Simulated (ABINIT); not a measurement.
**BN (P6_3/mmc): one start, several treatments of the self-energy**

Wanted: the gap of BN (P6_3/mmc) under several approximations, with cost.

Calculated with ABINIT 10.8.3; PBE and many-body steps on it, plane waves.

**What was measured.**

- Gap 5.98 eV: direct gap suggested from cathodoluminescence and absorption; cathodoluminescence and optical absorption; bulk crystal (high-quality single crystal, earlier work) (quoted in “Near band gap photoluminescence properties of hexagonal boron nitride”, 2008, arxiv:0804.2760).

## 1. Set-up

It takes space group P6_3/mmc (No. 194, hexagonal). Conventional cell: a = 2.504 Å, b = 2.504 Å, c = 6.661 Å, α = 90.00°, β = 90.00°, γ = 120.00°. Nearest to B lie 3 N at 1.45 Å. N has 3 B at 1.45 Å nearest. Farther neighbours and most contacts between anions are not listed.

The cell and positions come from the Crystallography Open Database and are kept as given unless a step says otherwise.

## 2. Empty states on the mesh, 6×6×4 mesh, 123 bands

This step: ABINIT 10.8.3; DFT, PBE, plane waves, norm-conserving pseudopotentials.

The sums over transitions need many empty states on a uniform mesh; this step solves for them.

run.abi reads:

```
acell 3*1.0 Angstrom
rprim 
  2.503989999987 0.000000000003 0.000000000000
  -1.251994999996 2.168518950810 0.000000000000
  0.000000000000 0.000000000000 6.661200000000
ntypat 2
znucl 5 7
natom 4
typat 1 1 2 2
xred 
  0.333333333333 0.666666666667 0.250000000000
  0.666666666667 0.333333333333 0.750000000000
  0.333333333333 0.666666666667 0.750000000000
  0.666666666667 0.333333333333 0.250000000000
pp_dirpath "pseudos"
pseudos "B.upf, N.upf"
ecut 36
ngkpt 6 6 4
nshiftk 1
shiftk 0 0 0
kptopt 1
chksymbreak 0
irdden 1
istwfk *1
nband 123
prtvol 0
optdriver 6
gwr_task "HDIAGO"
paral_kgb 0
occopt 1
indata_prefix "in"
outdata_prefix "out"
tmpdata_prefix "tmp"
```

The run is started by

```
$ OMP_NUM_THREADS=1 mpirun -n 4 abinit run.abi > log
```

Log:

```text
.Version 10.8.3 of ABINIT. v10.8.2 released Aug 2026.

 Symmetries : space group P6_3/m m c (#194); Bravais hP (primitive hexag.)
[... echo of the input left out ...]
== DATASET  1 ==================================================================
-   mpi_nproc: 4, omp_nthreads: 1 (-1 if OMP is not activated)

--- !DatasetInfo
iteration_state: {dtset: 1, }
dimensions: {natom: 4, nkpt: 21, mband: 123, nsppol: 1, nspinor: 1, nspden: 1, mpw: 2542, }
cutoff_energies: {ecut:  36.0, pawecutdg:  -1.0, }
[...]
Indirect band gap semiconductor
 Fundamental gap:     4.314 (eV)
   VBM:     2.782 (eV) at k: [ 3.3333E-01,  3.3333E-01,  5.0000E-01]
   CBM:     7.096 (eV) at k: [ 5.0000E-01,  0.0000E+00,  0.0000E+00]
 Direct gap:         4.670 (eV) at k: [ 3.3333E-01,  3.3333E-01,  5.0000E-01]

== END DATASET(S) ==============================================================
================================================================================

 -outvars: echo values of variables after computation  --------
           etotal      0.0000000000E+00
            nband         123
             nkpt          21
          spgroup         194
 [... the other variables as echoed above ...]

 Calculation completed.
```

Run time: 76 s. Hardware: 4 MPI ranks of Arm Neoverse V1, shared host; peak memory 1.6 GiB.

Numbers from this step:

- gap: 4.314 eV
- k of the valence top: 0.3333, 0.3333, 0.5
- k of the conduction bottom: 0.5, 0, 0
- least direct gap: 4.670 eV
- k points computed: 21
- lowest point of the top converged band, above the valence top: 107.8822 eV

On this mesh the gap is 4.314 eV.

The density comes from a self-consistent run that is not shown.

## 3. Screening, 6×6×4 mesh, 115 bands, screening to 190.5 eV

The RPA dielectric matrix is built and inverted for each q.

This step: RPA screening on PBE, plane waves, norm-conserving pseudopotentials.

run.abi: that of step 2 with these lines changed.

```diff
@@ -22,10 +22,11 @@
 chksymbreak 0
-irdden 1
 istwfk *1
-nband 123
-prtvol 0
-optdriver 6
-gwr_task "HDIAGO"
-paral_kgb 0
 occopt 1
+irdwfk 1
+optdriver 3
+nband 115
+ecuteps 7
+inclvkb 2
+awtr 1
+symchi 1
 indata_prefix "in"
```

Log:

```text
.Version 10.8.3 of ABINIT. v10.8.2 released Aug 2026.

 Symmetries : space group P6_3/m m c (#194); Bravais hP (primitive hexag.)
[... echo of the input left out ...]
== DATASET  1 ==================================================================
-   mpi_nproc: 4, omp_nthreads: 1 (-1 if OMP is not activated)

--- !DatasetInfo
iteration_state: {dtset: 1, }
dimensions: {natom: 4, nkpt: 21, mband: 115, nsppol: 1, nspinor: 1, nspden: 1, mpw: 2542, }
cutoff_energies: {ecut:  36.0, pawecutdg:  -1.0, }
electrons: {nelect:   1.60000000E+01, charge:   0.00000000E+00, occopt:   1.00000000E+00, tsmear:   1.00000000E-02, }

 SCREENING: Calculation of the susceptibility and dielectric matrices

 Based on a program developped by R.W. Godby, V. Olevano, G. Onida, and L. Reining.
 Incorporated in ABINIT by V. Olevano, G.-M. Rignanese, and M. Torrent.
.Using double precision arithmetic ; gwpc =  8

[... cell and pseudopotentials left out ...]
--------------------------------------------------------------------------------

 ==== K-mesh for the wavefunctions ====
 Number of points in the irreducible wedge :    21
[... list of points left out ...]
 Together with 24 symmetry operations and time-reversal symmetry
 yields   144 points in the full Brillouin Zone.

 ==== Q-mesh for the screening function ====
 Number of points in the irreducible wedge :    21
[... list of points left out ...]
 Together with 24 symmetry operations and time-reversal symmetry
 yields   144 points in the full Brillouin Zone.

 setmesh: FFT mesh size selected  =    15x   15x   50
          total number of points  =        11250

 vcoul_init : cutoff-mode = AUXILIARY_FUNCTION
 q-points for optical limit:   1
     1)      0.000010    0.000020    0.000030

- screening: taking advantage of time-reversal symmetry
- Maximum band index for partially occupied states nbvw = 8
- Remaining bands to be divided among processors   nbcw = 107
- Number of bands treated by each node ~26

 Number of electrons calculated from density =   16.0000; Expected =   16.0000
 average of density, n =  0.065550
 r_s =    1.5386
 omega_plasma =   24.6969 [eV]

 calculating chi0 at frequencies [eV] :
  1    0.000000E+00    0.000000E+00
  2    0.000000E+00    2.469694E+01

--------------------------------------------------------------------------------
  q-point number  1        q = ( 0.000000, 0.000000, 0.000000) [r.l.u.]
--------------------------------------------------------------------------------
[... chi0 elements left out ...]
 For q-point:  0.000010 0.000020 0.000030
  dielectric constant =   4.2250
  dielectric constant without local fields =   4.5496

  Average fulfillment of the sum rule on Im[epsilon] for q-point    1 :     86.86  [%]
[... wings left out ...]
  q-point number  2        q = ( 0.166667, 0.000000, 0.000000) [r.l.u.]
--------------------------------------------------------------------------------
[... chi0 elements left out ...]
  Average fulfillment of the sum rule on Im[epsilon] for q-point    2 :     91.97  [%]

 [... 19 further q-points ...]
```

Wall time 93 s (4 MPI ranks); peak memory 0.93 GiB; 6.2 min of CPU time.

Numbers from this step:

```
ε∞ with local fields, on this mesh, along the program's q direction : 4.225
the same without local fields                                       : 4.550
plasma frequency                                                    : 24.70 eV
plane waves in the screening matrix                                 : 213
```

Local fields lower ε∞ by 7 %. On a Γ-centred mesh this coarse the value itself is usually too large, while a short band sum pulls it down.

## 4. G0W0, Godby-Needs plasmon pole

The self-energy is evaluated for the states that the input lists, and the levels follow from it, in one-shot runs by the linearised quasiparticle equation.

This step: G0W0 on PBE, plane waves, norm-conserving pseudopotentials.

run.abi: that of step 3 with these lines changed.

```diff
@@ -25,8 +25,19 @@
 irdwfk 1
-optdriver 3
+optdriver 4
 nband 115
+gwcalctyp 0
+ecutsigx 36
+symsigma 1
+nkptgw 3
+kptgw 
+  0.3333333333 0.3333333333 0.5000000000
+  0.5000000000 0.0000000000 0.0000000000
+  0.0000000000 0.0000000000 0.0000000000
+bdgw 
+  7 10
+  7 10
+  7 10
 ecuteps 7
-inclvkb 2
-awtr 1
-symchi 1
+irdscr 1
+ppmodel 1
 indata_prefix "in"
```

Log:

```text
.Version 10.8.3 of ABINIT. v10.8.2 released Aug 2026.

 Symmetries : space group P6_3/m m c (#194); Bravais hP (primitive hexag.)
[... echo of the input left out ...]
== DATASET  1 ==================================================================
-   mpi_nproc: 4, omp_nthreads: 1 (-1 if OMP is not activated)

--- !DatasetInfo
iteration_state: {dtset: 1, }
dimensions: {natom: 4, nkpt: 21, mband: 115, nsppol: 1, nspinor: 1, nspden: 1, mpw: 2542, }
cutoff_energies: {ecut:  36.0, pawecutdg:  -1.0, }
electrons: {nelect:   1.60000000E+01, charge:   0.00000000E+00, occopt:   1.00000000E+00, tsmear:   1.00000000E-02, }

 SIGMA: Calculation of the GW corrections

 Based on a program developped by R.W. Godby, V. Olevano, G. Onida, and L. Reining.
 Incorporated in ABINIT by V. Olevano, G.-M. Rignanese, and M. Torrent.
.Using double precision arithmetic ; gwpc =  8

[... cell and pseudopotentials left out ...]
--------------------------------------------------------------------------------

 ==== K-mesh for the wavefunctions ====
 Number of points in the irreducible wedge :    21
[... list of points left out ...]
 Together with 24 symmetry operations and time-reversal symmetry
 yields   144 points in the full Brillouin Zone.

 ==== Q-mesh for screening function ====
 Number of points in the irreducible wedge :    21
[... list of points left out ...]
 Together with 24 symmetry operations and time-reversal symmetry
 yields   144 points in the full Brillouin Zone.

 vcoul_init : cutoff-mode = AUXILIARY_FUNCTION
 q-points for optical limit:   1
     1)      0.000010    0.000020    0.000030
 setmesh: FFT mesh size selected  =    24x   24x   72
          total number of points  =        41472

 Number of electrons calculated from density =   16.0000; Expected =   16.0000
 average of density, n =  0.065550
 r_s =    1.5386
 omega_plasma =   24.6969 [eV]

 === KS Band Gaps ===
  >>>> For spin  1
   Minimum direct gap =   4.6696 [eV], located at k-point      :   0.3333  0.3333  0.5000
   Fundamental gap    =   4.3142 [eV], Top of valence bands at :   0.3333  0.3333  0.5000
                                       Bottom of conduction at :   0.5000  0.0000  0.0000
 SIGMA fundamental parameters:
 PLASMON POLE MODEL  1
 number of plane-waves for SigmaX                 2481
 number of plane-waves for SigmaC and W            213
 number of plane-waves for wavefunctions          2481
 number of bands                                   115
 number of independent spin polarizations            1
 number of spinorial components                      1
 number of k-points in IBZ                          21
 number of q-points in IBZ                          21
 number of symmetry operations                      24
 number of k-points in BZ                          144
 number of q-points in BZ                          144
 number of frequencies for dSigma/dE                 9
 frequency step for dSigma/dE [eV]                0.25
 number of omega for Sigma on real axis              0
 max omega for Sigma on real axis  [eV]           0.00
 zcut for avoiding poles [eV]                     0.10

 EPSILON^-1 parameters (SCR file):
 dimension of the eps^-1 matrix on file            213
 dimension of the eps^-1 matrix used               213
 number of plane-waves for wavefunctions          2481
 number of bands                                   115
 number of q-points in IBZ                          21
 number of frequencies                               2
 number of real frequencies                          1
 number of imag frequencies                          1

 matrix elements of self-energy operator (all in [eV])

 Perturbative Calculation

--- !SelfEnergy_ee
iteration_state: {dtset: 1, }
kpoint     : [   0.333,    0.333,    0.500, ]
spin       : 1
KS_gap     :    4.670
QP_gap     :    6.242
Delta_QP_KS:    1.573
data: !SigmaeeData |
     Band     E0 <VxcDFT>   SigX SigC(E0)      Z dSigC/dE  Sig(E)    E-E0       E
        7   2.782 -16.630 -19.896   2.406   0.805  -0.242 -17.322  -0.691   2.090
        8   2.782 -16.630 -19.896   2.406   0.805  -0.242 -17.322  -0.691   2.090
        9   7.451 -10.920  -5.627  -4.234   0.832  -0.201 -10.039   0.881   8.333
       10   7.451 -10.920  -5.627  -4.234   0.832  -0.201 -10.039   0.881   8.333

--- !SelfEnergy_ee
iteration_state: {dtset: 1, }
kpoint     : [   0.500,    0.000,    0.000, ]
spin       : 1
KS_gap     :    4.750
QP_gap     :    6.271
Delta_QP_KS:    1.521
data: !SigmaeeData |
     Band     E0 <VxcDFT>   SigX SigC(E0)      Z dSigC/dE  Sig(E)    E-E0       E
        7   1.355 -14.859 -18.586   2.532   0.805  -0.242 -15.821  -0.963   0.392
        8   2.345 -16.389 -19.872   2.537   0.803  -0.245 -17.149  -0.759   1.586
[...]
--- !SelfEnergy_ee
iteration_state: {dtset: 1, }
kpoint     : [   0.000,    0.000,    0.000, ]
spin       : 1
KS_gap     :    6.581
QP_gap     :    7.832
Delta_QP_KS:    1.251
data: !SigmaeeData |
     Band     E0 <VxcDFT>   SigX SigC(E0)      Z dSigC/dE  Sig(E)    E-E0       E
[...]
8   1.476 -18.428 -22.714   3.144   0.812  -0.232 -19.355  -0.926   0.549
        9   8.056  -8.607  -4.485  -3.743   0.854  -0.171  -8.283   0.325   8.381
       10  13.045 -13.671  -7.109  -4.862   0.803  -0.245 -12.306   1.365  14.410

== END DATASET(S) ==============================================================
================================================================================

 -outvars: echo values of variables after computation  --------
           etotal      0.0000000000E+00
            nband         115
             nkpt          21
          spgroup         194
 [... the other variables as echoed above ...]

 Calculation completed.
```

Wall time 26 s (4 MPI ranks); peak memory 1 GiB.

Numbers from this step:

| Item | Value |
| --- | --- |
| G0W0 gap on the points computed | 5.767 eV |
| starting gap on the mesh | 4.314 eV |
| k of the valence top | 0.3333, 0.3333, 0.5 |
| k of the conduction bottom | 0.5, 0, 0 |
| Z at the valence top | 0.805 |
| Z at the conduction bottom | 0.84 |
| least direct G0W0 gap on the computed points | 6.243 eV |

The gap on the mesh goes from 4.31 eV to 5.77 eV, a correction of +1.45 eV.

## 5. G0W0, Hybertsen-Louie plasmon pole

run.abi: that of step 4 with these lines changed.

```diff
@@ -41,3 +41,3 @@
 irdscr 1
-ppmodel 1
+ppmodel 2
 indata_prefix "in"
```

Log:

```text
.Version 10.8.3 of ABINIT. v10.8.2 released Aug 2026.

 Symmetries : space group P6_3/m m c (#194); Bravais hP (primitive hexag.)
[... echo of the input left out ...]
== DATASET  1 ==================================================================
-   mpi_nproc: 4, omp_nthreads: 1 (-1 if OMP is not activated)

--- !DatasetInfo
iteration_state: {dtset: 1, }
dimensions: {natom: 4, nkpt: 21, mband: 115, nsppol: 1, nspinor: 1, nspden: 1, mpw: 2542, }
cutoff_energies: {ecut:  36.0, pawecutdg:  -1.0, }
electrons: {nelect:   1.60000000E+01, charge:   0.00000000E+00, occopt:   1.00000000E+00, tsmear:   1.00000000E-02, }

 SIGMA: Calculation of the GW corrections

 Based on a program developped by R.W. Godby, V. Olevano, G. Onida, and L. Reining.
 Incorporated in ABINIT by V. Olevano, G.-M. Rignanese, and M. Torrent.
.Using double precision arithmetic ; gwpc =  8

[... cell and pseudopotentials left out ...]
--------------------------------------------------------------------------------

 ==== K-mesh for the wavefunctions ====
 Number of points in the irreducible wedge :    21
[... list of points left out ...]
 Together with 24 symmetry operations and time-reversal symmetry
 yields   144 points in the full Brillouin Zone.

 ==== Q-mesh for screening function ====
 Number of points in the irreducible wedge :    21
[... list of points left out ...]
 Together with 24 symmetry operations and time-reversal symmetry
 yields   144 points in the full Brillouin Zone.

 vcoul_init : cutoff-mode = AUXILIARY_FUNCTION
 q-points for optical limit:   1
     1)      0.000010    0.000020    0.000030
 setmesh: FFT mesh size selected  =    24x   24x   72
          total number of points  =        41472

 Number of electrons calculated from density =   16.0000; Expected =   16.0000
[...]
number of plane-waves for wavefunctions          2481
 number of bands                                   115
 number of q-points in IBZ                          21
 number of frequencies                               2
 number of real frequencies                          1
 number of imag frequencies                          1

 matrix elements of self-energy operator (all in [eV])

 Perturbative Calculation

--- !SelfEnergy_ee
iteration_state: {dtset: 1, }
kpoint     : [   0.333,    0.333,    0.500, ]
spin       : 1
KS_gap     :    4.670
QP_gap     :    6.512
Delta_QP_KS:    1.842
data: !SigmaeeData |
     Band     E0 <VxcDFT>   SigX SigC(E0)      Z dSigC/dE  Sig(E)    E-E0       E
        7   2.782 -16.630 -19.896   1.965   0.841  -0.189 -17.724  -1.094   1.688
        8   2.782 -16.630 -19.896   1.965   0.841  -0.189 -17.724  -1.094   1.688
        9   7.451 -10.920  -5.627  -4.425   0.862  -0.160 -10.172   0.748   8.200
[...]
--- !SelfEnergy_ee
iteration_state: {dtset: 1, }
kpoint     : [   0.500,    0.000,    0.000, ]
spin       : 1
KS_gap     :    4.750
QP_gap     :    6.530
Delta_QP_KS:    1.779
data: !SigmaeeData |
     Band     E0 <VxcDFT>   SigX SigC(E0)      Z dSigC/dE  Sig(E)    E-E0       E
[...]
--- !SelfEnergy_ee
iteration_state: {dtset: 1, }
kpoint     : [   0.000,    0.000,    0.000, ]
spin       : 1
KS_gap     :    6.581
QP_gap     :    7.961
Delta_QP_KS:    1.380
data: !SigmaeeData |
     Band     E0 <VxcDFT>   SigX SigC(E0)      Z dSigC/dE  Sig(E)    E-E0       E
[...]
9   8.056  -8.607  -4.485  -3.992   0.879  -0.138  -8.493   0.115   8.171
       10  13.045 -13.671  -7.109  -4.954   0.841  -0.190 -12.320   1.351  14.396

== END DATASET(S) ==============================================================
================================================================================

 -outvars: echo values of variables after computation  --------
           etotal      0.0000000000E+00
            nband         115
             nkpt          21
          spgroup         194
 [... the other variables as echoed above ...]

 Calculation completed.
```

Wall time 25 s (4 MPI ranks); peak memory 1 GiB; 99 s of CPU time.

Numbers from this step:

| Quantity | Value |
| --- | --- |
| G0W0 gap on the points computed | 6.017 eV |
| starting gap on the mesh | 4.314 eV |
| k of the valence top | 0.3333, 0.3333, 0.5 |
| k of the conduction bottom | 0.5, 0, 0 |
| Z at the valence top | 0.841 |
| Z at the conduction bottom | 0.867 |
| least direct G0W0 gap on the computed points | 6.512 eV |

Against G0W0 in ABINIT (6×6×4 mesh, 115 bands, screening to 190.5 eV, Godby-Needs plasmon pole), the gap moves by +0.250 eV.

## 6. G0W0, von der Linden-Horsch plasmon pole

run.abi: that of step 5 with these lines changed.

```diff
@@ -41,3 +41,3 @@
 irdscr 1
-ppmodel 2
+ppmodel 3
 indata_prefix "in"
```

Log:

```text
.Version 10.8.3 of ABINIT. v10.8.2 released Aug 2026.

 Symmetries : space group P6_3/m m c (#194); Bravais hP (primitive hexag.)
[... echo of the input left out ...]
== DATASET  1 ==================================================================
-   mpi_nproc: 4, omp_nthreads: 1 (-1 if OMP is not activated)

--- !DatasetInfo
iteration_state: {dtset: 1, }
dimensions: {natom: 4, nkpt: 21, mband: 115, nsppol: 1, nspinor: 1, nspden: 1, mpw: 2542, }
cutoff_energies: {ecut:  36.0, pawecutdg:  -1.0, }
[...]
Band     E0 <VxcDFT>   SigX SigC(E0)      Z dSigC/dE  Sig(E)    E-E0       E
[...]
9   8.056  -8.607  -4.485  -4.123   0.896  -0.116  -8.608  -0.000   8.056
       10  13.045 -13.671  -7.109  -5.013   0.862  -0.161 -12.337   1.334  14.379

== END DATASET(S) ==============================================================
================================================================================

 -outvars: echo values of variables after computation  --------
           etotal      0.0000000000E+00
            nband         115
             nkpt          21
          spgroup         194
 [... the other variables as echoed above ...]

 Calculation completed.
```

It took 10 s on 4 MPI ranks; peak memory 0.95 GiB; 41 s of CPU time.

This step gave:

* G0W0 gap on the points computed: 5.763 eV
* starting gap on the mesh: 4.314 eV
* k of the valence top: 0.3333, 0.3333, 0.5
* k of the conduction bottom: 0.5, 0, 0
* least direct G0W0 gap on the computed points: 6.252 eV

Against G0W0 in ABINIT (6×6×4 mesh, 115 bands, screening to 190.5 eV, Godby-Needs plasmon pole), the gap moves by −0.004 eV.

(Continued in part 2 of 2.)

[Paths, hosts, dates, memory and timing lines, banners, echoed tables and standing remarks are left out of the program output.]

[Logs are printed without paths, hosts, clocks, repeated set-up lines and the standing remarks that a program may print on its own settings, such as how far it seeks lower states.]

[Runs of the session that timed out or met a known fault of the program may be left out.]

[Hosts, paths, dates, database ids (printed as entryN), source tags and the programs' standing remarks are cut or masked in the printed files.]

[G0W0 gaps are taken among the corrected bands and points alone; a level outside them can change the order at an edge.]

[Where the unnamed code stands beside ABINIT at settings called matched, ABINIT's density can come from a denser mesh and the files from another edition; pairs whose starting gaps differed by over 0.03 eV were left out, so agreement reads better than it is.]
